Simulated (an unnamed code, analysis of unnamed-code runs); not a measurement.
# BaPdF4 (I4/mcm), nudged elastic band: Ba_i by the interstitialcy path (q = +2), part 4 of 4

Wanted: path and barrier of a jump of Ba in BaPdF4 (I4/mcm) at charge +2. The case: Ba_i by the interstitialcy path, in a cell of 48 host atoms with 1 Ba put in.

unnamed code; plane-wave PAW DFT, PBEsol; nudged elastic band between two relaxed defect structures at fixed charge in a uniform background.

So far, barrier forward (eV): step 4 (nudged elastic band, charge +2) 0.163.

## Step 5: Single point at the start point, PBEsol, denser k-mesh

Three single points on a mesh of more k-points (start, top, end) test the sampling. The start is shown; top and end are run alike.

This step: plane-wave PAW DFT, PBEsol; single point of a defect supercell on a structure of the PBEsol path.

qp2.start.mesh/input.yaml reads:

```yaml
crystal:
  lattice:
    - [6.15406129, 6.15406129, 0.0]
    - [-6.15406129, 6.15406129, 0.0]
    - [0.0, 0.0, 10.76708783]
  atoms:
    - { symbol: Ba, position: [0.0018668, 0.00089822, 0.68998464] }
    - { symbol: Ba, position: [0.0018767, 0.50087516, 0.24512493] }
[... 7 atom lines left out ...]
    - { symbol: Pd, position: [0.25219232, 0.74050894, -0.00011994] }
    - { symbol: Pd, position: [0.75153713, 0.26100969, -0.00010581] }
[... 1 atom line left out ...]
    - { symbol: Pd, position: [0.26208754, 0.25107899, -9.062e-05] }
[... 3 atom lines left out ...]
    - { symbol: F, position: [0.1004251, 0.2341564, 0.13138375] }
[... 3 atom lines left out ...]
    - { symbol: F, position: [0.1004209, 0.23418852, 0.86844648] }
[... 6 atom lines left out ...]
    - { symbol: F, position: [0.90326334, 0.76740906, 0.8684325] }
[... 1 atom line left out ...]
    - { symbol: F, position: [0.23522189, 0.90217834, 0.86841717] }
[... 7 atom lines left out ...]
    - { symbol: F, position: [0.23523626, 0.90215333, 0.13135628] }
[... 2 atom lines left out ...]
    - { symbol: F, position: [0.26530338, 0.09437691, 0.62688321] }
[... 5 atom lines left out ...]
    - { symbol: F, position: [0.76847495, 0.0993434, 0.86842978] }
[... 1 atom line left out ...]
    - { symbol: Ba, position: [0.00186142, 0.00075789, 0.99991041] }
total_charge: 2
basis:
  ecutwfc: 420
  xc_grid: 2
hamiltonian:
  xc: pbesol
kpoints:
  mp_grid: { grid: [2, 2, 2], shift: [0.5, 0.5, 0.5] }
scf:
  occupations: { method: fermi_dirac, width: 0.01 }
  max_iter: 60
output:
  forces: true
  eigenvalues: true
checkpoint:
  write: "../qp2.start.mesh.run"
  compress: false
  write_wavefunctions: false
  write_every: 100000
```

On the command line:

```
> dft run input.yaml --threads 4 --pin off --max-ram 7536MiB --backend cpu --events-out ev --progress --plain --runs-dir out
```

Numbers of over 12 decimals in the logs are rounded to 6 here.

The log of the run:

```text
[...]
Crystal: 49 atoms, lattice volume = 815.552 Å³
Basis set: ecut = 420 eV, 15979 PW (Γ), exchange–correlation on 120×120×144 points (8 copies of the dense FFT grid, shifted against one another)
Bands: 277, of which v1, the nominal top of the filled ones, is band 228 counted from 1 (227 counted from 0)
Symmetry: 1 space group operations
[...]
k-points: 4 of 8 (time reversal used)
[...]
SCF iter   1: F=—  HF=-133682.532466 eV  |F-HF|=—  |Δ(HF+E_count)|=         —  Δρ=9.42e-3  dr2=6.84e-1  ethr=1.77e-3  ⟨swp⟩=6.0  Hψ=4316  notcnv=0  defer=104
[...]
SCF iter   3: F=—  HF=-133682.416033 eV  |F-HF|=—  |Δ(HF+E_count)|=   1.61e-3  Δρ=1.50e-3  dr2=1.69e-2  ethr=1.51e-5  ⟨swp⟩=2.0  Hψ=1876  notcnv=0  defer=112
[...]
E sigma→0 (E₀):  -133682.420648 eV
Fermi energy:    7.274594 eV
[...]
--- Forces (eV/Å), atoms counted from 1 ---
  atom   1  Ba    -0.00002539     0.00039140     0.01483781
  atom   2  Ba     0.00009096    -0.00060570    -0.01581992
  [... 7 atoms left out ...]
  atom  10  Pd     0.00180797    -0.00457205    -0.00002408
  [... 2 atoms left out ...]
  atom  13  Pd     0.00466652     0.00170970    -0.00005970
  [... 3 atoms left out ...]
  atom  17  F     -0.00488808    -0.00568287     0.00513941
  [... 3 atoms left out ...]
  atom  21  F     -0.00515229    -0.00633011    -0.00559668
  [... 6 atoms left out ...]
  atom  28  F      0.00476264     0.00608107    -0.00486731
  [... 1 atom left out ...]
  atom  30  F     -0.00570997     0.00489803    -0.00490070
  [... 10 atoms left out ...]
  atom  41  F      0.00208754    -0.00642431     0.00053142
  [... 5 atoms left out ...]
  atom  47  F      0.00606713    -0.00478919    -0.00536733
  [... 1 atom left out ...]
  atom  49  Ba    -0.00039527    -0.00030236    -0.00025524
  max |Σ_I F_I| component: 1.68e-6 eV/Å
--- Band table (eV) ---
[...]
[... further k-points left out ...]
[key lines of the parts left out:]
SCF converged after 11 iterations
Free energy (F): -133682.420648 eV
```

It took 63 s on 4 threads of Arm Neoverse V2, shared host; peak memory 3.9 GiB.

This step gave:

* free energy: -133682.4206 eV

## Step 6: Barrier from single points, PBEsol, denser k-mesh

Analysis of the runs above: barrier from PBEsol single points on the PBEsol path.

It gives:

| Item | Value |
| --- | --- |
| barrier forward | 0.1589 eV |
| barrier backward | 0.1588 eV |
| end less start | 1.05e-4 eV |

This gives 0.159 eV against the band's 0.163 eV (backward 0.159 against 0.163 eV), so the sampling was enough for this path.

## Step 7: Single point at the start point, r2SCAN

Three single points with a meta-GGA, at its higher cutoff of 500 eV, show what it does to the barrier on the path found. The start is shown; top and end are run alike.

This step: plane-wave PAW DFT, r2SCAN; single point of a defect supercell on a structure of the PBEsol path.

qp2.start.r2scan/input.yaml, as its differences from qp2.start.mesh/input.yaml of step 5:

```diff
@@ -31,8 +31,8 @@
 basis:
-  ecutwfc: 420
+  ecutwfc: 500
   xc_grid: 2
 hamiltonian:
-  xc: pbesol
+  xc: r2scan
 kpoints:
-  mp_grid: { grid: [2, 2, 2], shift: [0.5, 0.5, 0.5] }
+  mp_grid: { grid: [1, 1, 1] }
 scf:
@@ -44,3 +44,3 @@
 checkpoint:
-  write: "../qp2.start.mesh.run"
+  write: "../qp2.start.r2scan.run"
   compress: false
```

The log of the run:

```text
[...]
Crystal: 49 atoms, lattice volume = 815.552 Å³
Basis set: ecut = 500 eV, 20703 PW (Γ), exchange–correlation on 128×128×160 points (8 copies of the dense FFT grid, shifted against one another)
Bands: 277, of which v1, the nominal top of the filled ones, is band 228 counted from 1 (227 counted from 0)
Symmetry: 1 space group operations
[...]
k-points: 1
[...]
SCF iter   1: F=—  HF=-135539.312331 eV  |F-HF|=—  |Δ(HF+E_count)|=         —  Δρ=2.23e-2  dr2=3.00e0  dr2_τ=2.10e0  ethr=1.77e-3  ⟨swp⟩=7.0  Hψ=1160  notcnv=0  defer=7
[...]
SCF iter  11: F=-135539.444120 eV  HF=-135539.444120 eV  |F-HF|=2.56e-9  |Δ(HF+E_count)|=   3.96e-9  Δρ=1.02e-6  dr2=8.23e-9  dr2_τ=7.64e-10  ethr=2.19e-11  ⟨swp⟩=4.0  Hψ=731  notcnv=0
SCF 1 converged in 11 iterations: F = -135539.444120 eV  dr2 = 8.23e-9
[...]
SCF converged after 11 iterations
Free energy (F): -135539.444120 eV
[...]
Internal energy: -135539.444120 eV  (E = F + TS)
E sigma→0 (E₀):  -135539.444120 eV
Fermi energy:    7.155415 eV
[...]
--- Forces (eV/Å), atoms counted from 1 ---
  atom   1  Ba     0.00006005     0.00035022     0.04789701
  atom   2  Ba     0.00014001    -0.00059087    -0.05341470
  [... 7 atoms left out ...]
  atom  10  Pd     0.15722925     0.02153162     0.00004883
  [... 2 atoms left out ...]
  atom  13  Pd    -0.02184024     0.15733849    -0.00007159
  [... 3 atoms left out ...]
  atom  17  F     -0.04999743    -0.05311522     0.10832268
  [... 3 atoms left out ...]
  atom  21  F     -0.05034751    -0.05386819    -0.10884785
  [... 6 atoms left out ...]
  atom  28  F      0.04974918     0.05385564    -0.10828637
  [... 1 atom left out ...]
  atom  30  F     -0.05344837     0.05027071    -0.10842908
  [... 10 atoms left out ...]
  atom  41  F      0.06800309    -0.01851693     0.03735467
  [... 5 atoms left out ...]
  atom  47  F      0.05376964    -0.05000614    -0.10877448
  [... 1 atom left out ...]
  atom  49  Ba    -0.00029807    -0.00018988     0.00008103
  max |Σ_I F_I| component: 1.91e-3 eV/Å
--- Band table (eV) ---
[...]
```

The job ended after 15 s (4 threads; peak memory 1.3 GiB; 54 s of CPU time).

Numbers from this step:

- free energy: -135539.4441 eV

## Step 8: Barrier from single points, r2SCAN

Analysis of the runs above: barrier from r2SCAN single points on the PBEsol path.

It gives:

```yaml
barrier_forward: 0.1708 eV
barrier_backward: 0.1695 eV
end_less_start: 0.001322 eV
```

This gives 0.171 eV against the band's 0.163 eV.

## Step 9: Single point at the top of the path, PBEsol

A single point at the top of the band gives the levels near the gap and the populations there.

This step: plane-wave PAW DFT, PBEsol; single point of a defect supercell on a structure of the PBEsol path.

qp2.top.probe/input.yaml reads:

```yaml
crystal:
  lattice:
    - [6.15406129, 6.15406129, 0.0]
    - [-6.15406129, 6.15406129, 0.0]
    - [0.0, 0.0, 10.76708783]
  atoms:
    - { symbol: Ba, position: [0.0021156, 0.00091917, 0.54505726] }
    - { symbol: Ba, position: [0.00214115, 0.50092466, 0.25455474] }
[... 7 atom lines left out ...]
    - { symbol: Pd, position: [0.25733189, 0.7428243, 0.00281704] }
[... 2 atom lines left out ...]
    - { symbol: Pd, position: [0.26025267, 0.25615845, 0.00283509] }
[... 3 atom lines left out ...]
    - { symbol: F, position: [0.08496091, 0.24968219, 0.12013556] }
    - { symbol: F, position: [0.11254605, 0.75524268, 0.64241763] }
[... 2 atom lines left out ...]
    - { symbol: F, position: [0.10904052, 0.26708635, 0.86737645] }
[... 6 atom lines left out ...]
    - { symbol: F, position: [0.89522951, 0.73490244, 0.86733272] }
[... 1 atom line left out ...]
    - { symbol: F, position: [0.26821278, 0.89397226, 0.86730725] }
[... 4 atom lines left out ...]
    - { symbol: F, position: [0.89171775, 0.24660603, 0.64244413] }
[... 2 atom lines left out ...]
    - { symbol: F, position: [0.25087121, 0.91816634, 0.12007258] }
[... 2 atom lines left out ...]
    - { symbol: F, position: [0.24775776, 0.11136095, 0.6424737] }
[... 5 atom lines left out ...]
    - { symbol: F, position: [0.73605087, 0.10783871, 0.86735119] }
[... 1 atom line left out ...]
    - { symbol: Ba, position: [0.00217271, 0.00098519, 0.88955583] }
total_charge: 2
basis:
  ecutwfc: 420
  xc_grid: 2
hamiltonian:
  xc: pbesol
kpoints:
  mp_grid: { grid: [1, 1, 1] }
scf:
  occupations: { method: fermi_dirac, width: 0.01 }
  max_iter: 60
output:
  forces: true
  eigenvalues: true
  eigenstates: { localisation: true }
  populations: true
  write_density: true
  write_potential: true
  volumetric_format: npy
  elf: true
checkpoint:
  write: "../qp2.top.probe.run"
  compress: false
  write_wavefunctions: false
  write_every: 100000
```

The log of the run:

```text
[...]
Crystal: 49 atoms, lattice volume = 815.552 Å³
Basis set: ecut = 420 eV, 15979 PW (Γ), exchange–correlation on 120×120×144 points (8 copies of the dense FFT grid, shifted against one another)
Bands: 277, of which v1, the nominal top of the filled ones, is band 228 counted from 1 (227 counted from 0)
Symmetry: 1 space group operations
[...]
k-points: 1
[...]
SCF iter   1: F=—  HF=-133682.371111 eV  |F-HF|=—  |Δ(HF+E_count)|=         —  Δρ=8.97e-3  dr2=5.81e-1  ethr=1.77e-3  ⟨swp⟩=6.0  Hψ=1079  notcnv=0  defer=23
[...]
SCF iter  11: F=-133682.287362 eV  HF=-133682.287362 eV  |F-HF|=1.08e-8  |Δ(HF+E_count)|=   1.13e-8  Δρ=1.15e-6  dr2=1.13e-8  ethr=2.19e-11  ⟨swp⟩=8.0  Hψ=1913  notcnv=0
SCF 1 converged in 11 iterations: F = -133682.287362 eV  dr2 = 1.13e-8
[...]
SCF converged after 11 iterations
Free energy (F): -133682.287362 eV
[...]
atom  30  F      0.01151744    -0.00132401    -0.00090767
  [... 7 atoms left out ...]
  atom  38  F      0.00523039     0.00173808    -0.00562189
  [... 2 atoms left out ...]
  atom  41  F     -0.00274879    -0.00555798    -0.00155363
  [... 5 atoms left out ...]
  atom  47  F     -0.01161480     0.00154749    -0.00096830
  [... 1 atom left out ...]
  atom  49  Ba    -0.00008965    -0.00012536     0.00027214
  max |Σ_I F_I| component: 3.67e-5 eV/Å
--- Band table (eV) ---
[...]
--- Löwdin populations: 49 sites ---
  site symbol       q [e]
     0     Ba      8.3202
     1     Ba      8.2087
[...]
9     Pd     16.6036
[...]
12     Pd     16.6036
[...]
16      F      7.6682
[...]
20      F      7.6642
  [... 6 atoms left out ...]
    27      F      7.6642
  [... 1 atom left out ...]
    29      F      7.6642
  [... 7 atoms left out ...]
    37      F      7.6682
  [... 2 atoms left out ...]
    40      F      7.6589
  [... 5 atoms left out ...]
    46      F      7.6642
  [... 1 atom left out ...]
    48     Ba      8.2794
  spilling = 0.008661 (of n_electrons = 456.000000)
[key lines of the parts left out:]
Fermi energy:    7.267668 eV
```

It took 12 s on 4 threads; peak memory 0.99 GiB.

Numbers from this step:

| Property | Result |
| --- | --- |
| free energy | -133682.2874 eV |

From eigenstates.tsv, first k-point; energies on the run's zero. The participation number counts the atoms that a state is spread over, of 49; bands count from 0.

```csv
spin,band,energy (eV),occupation,participation,largest share on,share
both,222,6.362,2.00,7.9,Pd14,0.21
both,223,6.362,2.00,7.9,Pd9,0.21
both,224,6.444,2.00,7.1,Pd13,0.19
both,225,6.496,2.00,8.1,Pd13,0.18
both,226,6.511,2.00,7.5,Pd10,0.23
both,227,6.511,2.00,7.5,Pd16,0.23
both,228,8.019,0.00,18.3,Pd9,0.10
both,229,8.031,0.00,18.0,Pd9,0.10
both,230,8.249,0.00,6.1,Pd9,0.27
both,231,8.249,0.00,6.1,Pd14,0.27
both,232,8.443,0.00,6.1,Pd13,0.27
```

Under PBEsol at the zone centre alone, the highest filled state is spread over 8 of 49 atoms, and the lowest empty one, 1.51 eV above it, is spread over 18 of 49 atoms.

Löwdin populations of the atoms near the centre, and their excess over far atoms of the same element, which can also hold differences between inequivalent host sites (the log counts sites from 0):

```csv
atom,distance from the centre (Å),electrons,excess
Ba49,0.45,8.279,0.066
F21,2.21,7.664,0.006
F30,2.23,7.664,0.006
F47,2.80,7.664,0.006
F28,2.82,7.664,0.006
Pd13,3.09,16.604,-0.007
F41,3.16,7.659,0.000
F38,3.31,7.668,0.010
```

ELF in the ab plane at fractional z = 0.875, through the centre, with atoms of F and Ba within 0.45 Å of it. It is the smooth field of the valence electrons, not physical close to the nuclei.

Values, 13 rows by 16 columns, each cell a mean:
```
0.51 0.77 0.29 0.65 0.77 0.69 0.17 0.19 0.29 0.09 0.03 0.10 0.08 0.13 0.72 0.67
0.58 0.36 0.23 0.75 0.65 0.75 0.25 0.04 0.22 0.34 0.20 0.05 0.04 0.11 0.24 0.43
0.17 0.03 0.09 0.31 0.45 0.31 0.06 0.26 0.75 0.75 0.64 0.13 0.13 0.58 0.73 0.61
0.35 0.03 0.05 0.10 0.12 0.07 0.03 0.31 0.77 0.71 0.67 0.14 0.18 0.71 0.65 0.79
0.09 0.03 0.29 0.64 0.67 0.46 0.07 0.06 0.30 0.44 0.26 0.05 0.07 0.40 0.61 0.44
0.23 0.08 0.47 0.77 0.68 0.69 0.13 0.27 0.35 0.12 0.04 0.15 0.18 0.07 0.05 0.14
0.45 0.12 0.18 0.57 0.65 0.36 0.10 0.51 0.64 0.23 0.27 0.73 0.75 0.54 0.09 0.32
0.11 0.13 0.11 0.05 0.06 0.03 0.06 0.14 0.20 0.07 0.44 0.77 0.68 0.71 0.15 0.08
0.46 0.74 0.70 0.28 0.06 0.24 0.62 0.63 0.29 0.03 0.15 0.44 0.50 0.30 0.05 0.05
0.69 0.71 0.70 0.43 0.08 0.48 0.71 0.72 0.63 0.08 0.05 0.09 0.09 0.06 0.03 0.11
0.28 0.54 0.55 0.20 0.06 0.32 0.71 0.73 0.39 0.05 0.34 0.63 0.60 0.29 0.05 0.11
0.71 0.49 0.15 0.03 0.03 0.04 0.13 0.13 0.07 0.08 0.63 0.70 0.72 0.49 0.32 0.76
0.27 0.80 0.42 0.13 0.30 0.15 0.05 0.30 0.41 0.12 0.33 0.71 0.67 0.25 0.69 0.51
```
Columns run along a (8.7 Å), rows up along b (8.7 Å). Atoms in or near the plane, at fractional coordinates: F at (0.11, 0.27), F at (0.58, 0.75), F at (0.43, 0.25), F at (0.90, 0.73), F at (0.27, 0.89), F at (0.75, 0.43), F at (0.25, 0.57), F at (0.74, 0.11), Ba at (0.00, 0.00).

Valence density in the ab plane at fractional z = 0.875, through the centre, with atoms of F and Ba within 0.45 Å of it. It is the smooth field of the valence electrons, not physical close to the nuclei.

Ten steps, logarithmic in the rise over the least value, from '_' (0 e/Å³) to '@' (11 e/Å³), each cell a mean:
```
==++==--::==++++--..__......____________..--++++
++++==::==##@@%%++::____________________..::==++
==--::::==##@@@@++::____......____________..----
::..__..--**%%##==..____::====--..____..::----::
..______..--==--::____..++####++::....::++****--
::________..::....____::**@@@@##--....==##@@%%++
::________......______::++%%%%**--....==##@@@@++
..______..----::..____..--++++==::....::++##**==
______..--**##++--______..::::..______..::----::
______::++%%@@##==..__......______________....__
..____::++%%@@##==..........______......______..
....__..--++**++::....::::::....::====--..____..
....____..::::::..__..::::....::==##%%**--..__..
______________________........::++@@@@%%==..____
__..::::..________........____..==##%%**--..____
..==++++--..____..--==--..____..::==++--::______
--**%%%%++::....--**%%**--..____..::::..________
--##@@@@**--..::++%%@@%%==..____........________
::++####++::....==##@@##==..____::::::::________
::--====::..__..::==++++::____::==****==..____..
----::....________..::::..____--**@@@@**--..::--
++==--..____________________..--##@@@@**--::====
++++==::______________........::++####==::--++++
--++++--....::....____......__..::----::::==++==
```
Columns run along a (8.7 Å), rows up along b (8.7 Å). Atoms in or near the plane, at fractional coordinates: F at (0.11, 0.27), F at (0.58, 0.75), F at (0.43, 0.25), F at (0.90, 0.73), F at (0.27, 0.89), F at (0.75, 0.43), F at (0.25, 0.57), F at (0.74, 0.11), Ba at (0.00, 0.00).

Electrostatic potential energy in the ab plane at fractional z = 0.875, through the centre, with atoms of F and Ba within 0.45 Å of it. With pseudopotentials it is smooth inside the atoms' cores, unlike the true potential.

Values in eV, 13 rows by 16 columns, each cell a mean:
```
-32 -19   2  -2 -18   1  10   7   6   8  11  12  11   7  -9 -29
 -6   2   8 -13 -34 -10  11  10  10  10  11  12  11  10   5  -3
  9  10  11   9   3   9  12  12  -7 -23  -1  10  10   1 -15   0
 12  12  11  10  10  11  12  12 -12 -29  -5  10  10 -13 -34 -12
 10  11  11  -2 -10   8  11  10   9   8  11  11  11   9   2   8
  7   9   9 -24 -33  -1   9   6   5   8  11  12  12  12  10   8
  5   8  11   5   1  10   8   4   3   7  10  -4 -12   7   9   6
  8  10  11  12  12  11  10   8   7   9   9 -23 -33  -1  10   9
  9  -8  -5  10  11  11   2   1  11  11  11   6   2  11  11  11
  3 -32 -29   5  10   5 -29 -31   6  12  11  10  10  11  11  11
  7   0   2  10  11  10  -4  -6  11  12  10  -5  -4  10   9   8
-16  -5   7  10  12  11  11   9   9  10   4 -32 -30   4   1 -12
-35 -24   0  10  12  11   9   6   6   8  10   0   0   6 -13 -32
```
Columns run along a (8.7 Å; values clipped at the 3rd and 97th percentile), rows up along b (8.7 Å). Atoms in or near the plane, at fractional coordinates: F at (0.11, 0.27), F at (0.58, 0.75), F at (0.43, 0.25), F at (0.90, 0.73), F at (0.27, 0.89), F at (0.75, 0.43), F at (0.25, 0.57), F at (0.74, 0.11), Ba at (0.00, 0.00).

The distance between the highest filled and the lowest empty level goes from 1.38 eV at the start to 1.51 eV at the top.

## Step 10: Results

```yaml
barrier_forward: 0.16 eV (in doubt, see below)
barrier_backward: 0.16 eV
end_less_start: 0.00 eV
hop_length: 2.00 Å
band_iterations_as_the_log_counts_them: 7
barrier_from_single_points_pbesol_denser_k_mesh: 0.16 eV (in doubt, see below)
barrier_from_single_points_r2scan: 0.17 eV (in doubt, see below)
```

**Reading.** The top of the band lies 0.16 eV above the start and 0.16 eV above the end. The path has 2 maxima, and only the highest was climbed; it lies 0.05 eV above the dip at image 3. With an assumed prefactor of 1e13 per second it gives one hop a second along this one path at about 60 K; whether such hops link up through the crystal wasn't checked. At the top Ba49 stands 2.51 Å from its nearest F, 0.11 Å closer than at the start. Across functionals on this path (PBEsol 0.163 and r2SCAN 0.171 eV) the forward values spread by 0.008 eV. The order of the top as a saddle was not checked for all atoms, so a bent path could be lower. No image-charge correction is applied; it largely cancels along a path if the charge stays localised alike. Limits: periodic copies of the defect are only 8.7 Å apart; spin–orbit coupling, which can matter with heavy atoms, is left out.

[Logs are printed without paths, hosts, clocks, repeated set-up lines and the standing remarks that a program may print on its own settings, such as how far it seeks lower states.]

[Hosts, paths, dates, database ids (printed as entryN), source tags and the programs' standing remarks are cut or masked in the printed files.]
